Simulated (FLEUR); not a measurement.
# Collinear magnetic orders of TbIn3 with FLEUR, part 3 of 4

Aim: find out whether TbIn3 carries moments, and which collinear order costs least.

FLEUR MaX-R8.1; PBE with U = 6 eV on Tb f; all-electron FLAPW, Dirac cores, scalar-relativistic bands.

So far, largest spin moment in the muffin-tin sphere (μB): step 2 (start 1: ferro +) 6.10; step 3 (start 2: antiferro q=(0,1/2,1/2) +-) 6.15.

## 4. Run 3 (antiferro q=(0,0,1/2) +-)

Reversing part of the moments tests the sign of the couplings between them.

This order needs a doubled cell of 8 atoms. The mesh is halved along the doubled vector, so that both cells sample the same points. The k list default-1 (kpts.xml, not shown) is a Γ-centred 10×10×5 mesh.

The input, inp.xml:

```
<?xml version="1.0" encoding="UTF-8" standalone="no"?>
<fleurInput fleurInputVersion="0.39">
   <comment>
      TbIn3
   </comment>
   <calculationSetup>
      <cutoffs Kmax="3.6" Gmax="10.8" GmaxXC="10.8" numbands="0"/>
      <scfLoop itmax="120" minDistance="0.0001" maxIterBroyd="15" imix="Anderson" alpha="0.05" precondParam="0.0" spinf="2.0" sdNocoIR="T"/>
      <coreElectrons ctail="T" frcor="F" kcrel="0" coretail_lmax="0"/>
      <xcFunctional name="pbe" relativisticCorrections="F"/>
      <magnetism jspins="2"/>
      <soc l_soc="F" theta="0.0" phi="0.0" spav="F"/>
      <expertModes spex="0" secvar="F"/>
      <geometryOptimization l_f="F" forcealpha="1.0" forcemix="BFGS" epsdisp="0.00001" epsforce="0.00001"/>
      <ldaU l_linMix="F" mixParam="0.05" spinf="1.0"/>
   </calculationSetup>
   <cell>
      <bzIntegration valenceElectrons="116.0" mode="hist" fermiSmearingEnergy="0.0055124">
         <kPointListSelection listName="default-1"/>
         <xi:include xmlns:xi="http://www.w3.org/2001/XInclude" href="kpts.xml"> </xi:include>
      </bzIntegration>
      <xi:include xmlns:xi="http://www.w3.org/2001/XInclude" href="sym.xml"> </xi:include>
      <bulkLattice scale="1.0">
         <bravaisMatrix>
            <row-1>    8.6730870214641591     0.0000000000000000     0.0000000000000000</row-1>
            <row-2>    0.0000000000000000     8.6730870214641591     0.0000000000000000</row-2>
            <row-3>    0.0000000000000000     0.0000000000000000    17.3461740429283182</row-3>
         </bravaisMatrix>
      </bulkLattice>
   </cell>
   <atomSpecies>
      <species name="Terbium (T6.001" element="Tb" atomicNumber="65">
         <mtSphere radius="2.8" gridPoints="925" logIncrement="0.014"/>
         <atomicCutoffs lmax="10" lnonsphr="8"/>
         <electronConfig flipSpins="F">
            <coreConfig>(1s1/2) (2s1/2) (2p1/2) (2p3/2) (3s1/2) (3p1/2) (3p3/2) (4s1/2) (3d3/2) (3d5/2) (4p1/2) (4p3/2) (4d3/2) (4d5/2)</coreConfig>
            <valenceConfig>(5s1/2) (5p1/2) (5p3/2) (6s1/2) (4f5/2) (4f7/2)</valenceConfig>
            <stateOccupation state="(4f5/2)" spinUp="3.0" spinDown="0.8571428571429"/>
            <stateOccupation state="(4f7/2)" spinUp="4.0" spinDown="1.1428571428571"/>
         </electronConfig>
         <energyParameters s="6" p="6" d="5" f="4"/>
         <ldaU l="3" U="6.0" J="0.0" l_amf="F"/>
         <lo type="SCLO" l="0" n="5" eDeriv="0"/>
         <lo type="SCLO" l="1" n="5" eDeriv="0"/>
      </species>
      <species name="Terbium (T-6.001" element="Tb" atomicNumber="65">
         <mtSphere radius="2.8" gridPoints="925" logIncrement="0.014"/>
         <atomicCutoffs lmax="10" lnonsphr="8"/>
         <electronConfig flipSpins="F">
            <coreConfig>(1s1/2) (2s1/2) (2p1/2) (2p3/2) (3s1/2) (3p1/2) (3p3/2) (4s1/2) (3d3/2) (3d5/2) (4p1/2) (4p3/2) (4d3/2) (4d5/2)</coreConfig>
            <valenceConfig>(5s1/2) (5p1/2) (5p3/2) (6s1/2) (4f5/2) (4f7/2)</valenceConfig>
            <stateOccupation state="(4f5/2)" spinUp="0.8571428571429" spinDown="3.0"/>
            <stateOccupation state="(4f7/2)" spinUp="1.1428571428571" spinDown="4.0"/>
         </electronConfig>
         <energyParameters s="6" p="6" d="5" f="4"/>
         <ldaU l="3" U="6.0" J="0.0" l_amf="F"/>
         <lo type="SCLO" l="0" n="5" eDeriv="0"/>
         <lo type="SCLO" l="1" n="5" eDeriv="0"/>
      </species>
      <species name="Indium (In)" element="In" atomicNumber="49">
         <mtSphere radius="2.8" gridPoints="925" logIncrement="0.014"/>
         <atomicCutoffs lmax="10" lnonsphr="8"/>
         <electronConfig flipSpins="F">
            <coreConfig>(1s1/2) (2s1/2) (2p1/2) (2p3/2) (3s1/2) (3p1/2) (3p3/2) (4s1/2) (3d3/2) (3d5/2) (4p1/2) (4p3/2)</coreConfig>
            <valenceConfig>(5s1/2) (4d3/2) (4d5/2) (5p1/2) (5p3/2)</valenceConfig>
            <stateOccupation state="(5p1/2)" spinUp="0.166667" spinDown="0.166667"/>
            <stateOccupation state="(5p3/2)" spinUp="0.333333" spinDown="0.333333"/>
         </electronConfig>
         <energyParameters s="5" p="5" d="5" f="4"/>
         <lo type="SCLO" l="2" n="4" eDeriv="0"/>
      </species>
   </atomSpecies>
   <atomGroups>
      <atomGroup species="Terbium (T6.001">
         <relPos label="                   1">.0000000000 .0000000000 .0000000000</relPos>
         <force calculate="T" relaxXYZ="TTT"/>
      </atomGroup>
      <atomGroup species="Terbium (T-6.001">
         <relPos label="                   2">.0000000000 .0000000000 1.000/2.000</relPos>
         <force calculate="T" relaxXYZ="TTT"/>
      </atomGroup>
      <atomGroup species="Indium (In)">
         <relPos label="                   3">.0000000000 1.000/2.000 1.000/4.000</relPos>
         <relPos label="                   4">.0000000000 1.000/2.000 -1.000/4.000</relPos>
         <relPos label="                   5">1.000/2.000 .0000000000 1.000/4.000</relPos>
         <relPos label="                   6">1.000/2.000 .0000000000 -1.000/4.000</relPos>
         <force calculate="T" relaxXYZ="TTT"/>
      </atomGroup>
      <atomGroup species="Indium (In)">
         <relPos label="                   7">1.000/2.000 1.000/2.000 .0000000000</relPos>
         <force calculate="T" relaxXYZ="TTT"/>
      </atomGroup>
      <atomGroup species="Indium (In)">
         <relPos label="                   8">1.000/2.000 1.000/2.000 1.000/2.000</relPos>
         <force calculate="T" relaxXYZ="TTT"/>
      </atomGroup>
   </atomGroups>
   <output dos="F" band="F" slice="F">
      <bandDOS minEnergy="-.5*Htr" maxEnergy="0.5*Htr" sigma="0.015" storeEVData="T"/>
      <plotting iplot="0" polar="F">
         <plot TwoD="T" vec1="  1.0  0.0  0.0" vec2="  0.0  1.0  0.0" vec3="  0.0  0.0  1.0" zero="  0.0  0.0  0.0" file="plot"/>
      </plotting>
      <moessbauerParams electricFieldGradient="F" isomerShift="F" coreHyperfine="F" valenceHyperfine="F"/>
   </output>
</fleurInput>
```

The input, crystal.txt:

```
TbIn3
&input film=F cartesian=F /
4.58960000000  0.00000000000  0.00000000000
0.00000000000  4.58960000000  0.00000000000
0.00000000000  0.00000000000  9.17920000000
1.8897261246
1.0 1.0 1.0

8
65 0.00000000000  0.00000000000  0.00000000000 : 6.001
65 0.00000000000  0.00000000000  0.50000000000 : -6.001
49 0.00000000000  0.50000000000  0.25000000000
49 0.00000000000  0.50000000000  0.75000000000
49 0.50000000000  0.00000000000  0.25000000000
49 0.50000000000  0.00000000000  0.75000000000
49 0.50000000000  0.50000000000  0.00000000000
49 0.50000000000  0.50000000000  0.50000000000

&kpt div1=10 div2=10 div3=5 gamma=T /
```

Launch:

```console
OMP_NUM_THREADS=1 inpgen -f crystal.txt > inpgen.log  # inp.xml is then edited as shown
OMP_NUM_THREADS=1 mpirun -n 8 fleur_MPI > fleur.log
```

Log:

```text
[banner, memory and clock lines left out]
Welcome to FLEUR        (www.flapw.de)
      MaX-Release 8.1          (www.max-centre.eu)

 ========== k-point set info ==========
 Selected k-point list: default-1
 k-point list type: mesh
 0 x 0 x 0
 Number of k points: 64

 [... set-up left out ...]
 Iteration:     1   Distance:      31.94931048 me/bohr^3
 Iteration:     2   Distance:      23.77089157 me/bohr^3
 Iteration:     3   Distance:      23.44184050 me/bohr^3
 Iteration:     4   Distance:      15.63187031 me/bohr^3
 Iteration:     5   Distance:      12.49402572 me/bohr^3
[...]
</densityMatrixFor>
            <densityMatrixFor spin="2" atomType="2" uIndex="2" l="3" U="6.00000000" J="0.00000000">
               (+0.99646,+0.00000) (+0.00000,+0.00000) (+0.00000,+0.00000) (+0.00000,+0.00000) (-0.00006,+0.00000) (+0.00000,+0.00000) (+0.00000,+0.00000)
               (+0.00000,+0.00000) (+0.99601,+0.00000) (+0.00000,+0.00000) (+0.00000,+0.00000) (+0.00000,+0.00000) (+0.00049,+0.00000) (+0.00000,+0.00000)
               (+0.00000,+0.00000) (+0.00000,+0.00000) (+0.99650,+0.00000) (+0.00000,+0.00000) (+0.00000,+0.00000) (+0.00000,+0.00000) (-0.00006,+0.00000)
[... rest left out ...]
```

Elapsed: 5.9 min, on 8 MPI ranks of Arm Neoverse V1, shared host; peak memory 1.2 GiB.

Spin moment in the muffin-tin sphere by atom:

```
atom  spin moment in the muffin-tin sphere (μB)
 Tb1                                       6.14
 Tb2                                      -6.14
 In3                                       0.00
 In4                                       0.00
 In5                                       0.00
 In6                                       0.00
 In7                                       0.00
 In8                                       0.00
```

Numbers from this step:

| Quantity | Value |
| --- | --- |
| free energy | -1598346.5572 eV |
| program's band gap on this mesh (in a metal only a level spacing) | 0.001110 eV |
| magnetization | 0 μB |
| final state | antiferromagnetic |

It lies 8.44 meV a seeded atom under the first start, and its largest moment is 6.14 μB against 6.10 μB.

## 5. Order 4, typed as antiferro q=(1/2,1/2,1/2) +-

Reversing part of the moments tests the sign of the couplings between them.

The cell is doubled to 8 atoms to hold this order. The mesh is halved along the doubled vector, so that both cells sample the same points. The k list default-1 (kpts.xml, not shown) is a Γ-centred 5×10×10 mesh.

inp.xml: that of step 4 with these lines changed.

```diff
@@ -24,5 +24,5 @@
          <bravaisMatrix>
-            <row-1>    8.6730870214641591     0.0000000000000000     0.0000000000000000</row-1>
-            <row-2>    0.0000000000000000     8.6730870214641591     0.0000000000000000</row-2>
-            <row-3>    0.0000000000000000     0.0000000000000000    17.3461740429283182</row-3>
+            <row-1>   17.3461740429283182     0.0000000000000000     0.0000000000000000</row-1>
+            <row-2>    8.6730870214641591     8.6730870214641591     0.0000000000000000</row-2>
+            <row-3>    8.6730870214641591     0.0000000000000000     8.6730870214641591</row-3>
          </bravaisMatrix>
@@ -78,3 +78,3 @@
       <atomGroup species="Terbium (T-6.001">
-         <relPos label="                   2">.0000000000 .0000000000 1.000/2.000</relPos>
+         <relPos label="                   2">1.000/2.000 .0000000000 .0000000000</relPos>
          <force calculate="T" relaxXYZ="TTT"/>
@@ -82,6 +82,4 @@
       <atomGroup species="Indium (In)">
-         <relPos label="                   3">.0000000000 1.000/2.000 1.000/4.000</relPos>
-         <relPos label="                   4">.0000000000 1.000/2.000 -1.000/4.000</relPos>
-         <relPos label="                   5">1.000/2.000 .0000000000 1.000/4.000</relPos>
-         <relPos label="                   6">1.000/2.000 .0000000000 -1.000/4.000</relPos>
+         <relPos label="                   3">1.000/2.000 1.000/2.000 1.000/2.000</relPos>
+         <relPos label="                   4">.0000000000 1.000/2.000 1.000/2.000</relPos>
          <force calculate="T" relaxXYZ="TTT"/>
@@ -89,7 +87,6 @@
       <atomGroup species="Indium (In)">
-         <relPos label="                   7">1.000/2.000 1.000/2.000 .0000000000</relPos>
-         <force calculate="T" relaxXYZ="TTT"/>
-      </atomGroup>
-      <atomGroup species="Indium (In)">
-         <relPos label="                   8">1.000/2.000 1.000/2.000 1.000/2.000</relPos>
+         <relPos label="                   5">.0000000000 .0000000000 1.000/2.000</relPos>
+         <relPos label="                   6">1.000/2.000 .0000000000 1.000/2.000</relPos>
+         <relPos label="                   7">.0000000000 1.000/2.000 .0000000000</relPos>
+         <relPos label="                   8">1.000/2.000 1.000/2.000 .0000000000</relPos>
          <force calculate="T" relaxXYZ="TTT"/>
```

The input, crystal.txt:

```
TbIn3
&input film=F cartesian=F /
9.17920000000  0.00000000000  0.00000000000
4.58960000000  4.58960000000  0.00000000000
4.58960000000  0.00000000000  4.58960000000
1.8897261246
1.0 1.0 1.0

8
65 0.00000000000  0.00000000000  0.00000000000 : 6.001
65 0.50000000000  0.00000000000  0.00000000000 : -6.001
49 0.50000000000  0.50000000000  0.50000000000
49 0.00000000000  0.50000000000  0.50000000000
49 0.00000000000  0.00000000000  0.50000000000
49 0.50000000000  0.00000000000  0.50000000000
49 0.00000000000  0.50000000000  0.00000000000
49 0.50000000000  0.50000000000  0.00000000000

&kpt div1=5 div2=10 div3=10 gamma=T /
```

Log:

```text
[banner, memory and clock lines left out]
Welcome to FLEUR        (www.flapw.de)
      MaX-Release 8.1          (www.max-centre.eu)

 ========== k-point set info ==========
 Selected k-point list: default-1
 k-point list type: mesh
 0 x 0 x 0
 Number of k points: 64

 [... set-up left out ...]
 Iteration:     1   Distance:      31.90706681 me/bohr^3
 Iteration:     2   Distance:      23.77414591 me/bohr^3
 Iteration:     3   Distance:      23.44618997 me/bohr^3
 Iteration:     4   Distance:      15.68269089 me/bohr^3
 Iteration:     5   Distance:      12.37537142 me/bohr^3
[...]
[... left out ...]
            <freeEnergy value="-58738.1524039721"/>
            <extrapolationTo0K value="-58738.1478814392"/>
         </totalEnergy>
         [... left out ...]
         <ldaUDensityMatrixConvergence>
            <distance spin="1" distance="0.000001"/>
            <distance spin="2" distance="0.000001"/>
         </ldaUDensityMatrixConvergence>
         <densityConvergence units="me/bohr^3">
            <chargeDensity spin="1" distance="0.0000231382"/>
            <chargeDensity spin="2" distance="0.0000231573"/>
            <overallChargeDensity distance="0.0000265703"/>
            <spinDensity distance="0.0000379116"/>
         </densityConvergence>
      </iteration>
```

Wall time 7.1 min (8 MPI ranks); peak memory 1.2 GiB.

This step gave:

| Quantity | Value |
| --- | --- |
| free energy | -1598346.5524 eV |
| program's band gap on this mesh (in a metal only a level spacing) | 8.02e-6 eV |
| magnetization | 0 μB |
| final state | antiferromagnetic |
| largest moment | 6.128 μB |

It lies 6.05 meV a seeded atom under the first start, and its largest moment is 6.13 μB against 6.10 μB.

## 6. Ranking

Free energies are divided by the number of seeded atoms, so that cells of unlike size compare. Wavevectors q in the names are fractions of the primitive cell's reciprocal vectors.

Orders:

```
                       start        final state  typed order kept  energy over the lowest (meV a seeded atom)  largest sphere moment (μB)  net moment (μB a primitive cell)  mesh matched  CPU time (s)
                     ferro +      ferromagnetic               yes                                       11.72                       6.104                             6.119           yes         441.5
  antiferro q=(0,1/2,1/2) +-  antiferromagnetic               yes                                           0                       6.154                                 0           yes          5110
    antiferro q=(0,0,1/2) +-  antiferromagnetic               yes                                       3.279                       6.137                                 0           yes          2848
antiferro q=(1/2,1/2,1/2) +-  antiferromagnetic               yes                                       5.668                       6.128                                 0           yes          3418
```

(Continued in part 4 of 4.)

[Logs and program files are shortened in this print: banners, set-up blocks, solver, clock and traceback lines can be left out without a mark of their own.]

[Logs are printed without paths, hosts, clocks, repeated set-up lines and the standing remarks that a program may print on its own settings, such as how far it seeks lower states.]

[Hosts, paths, dates, database ids (printed as entryN), source tags and the programs' standing remarks are cut or masked in the printed files.]

[Where a cell is said to come from a database of computed structures, the database is the Materials Project.]
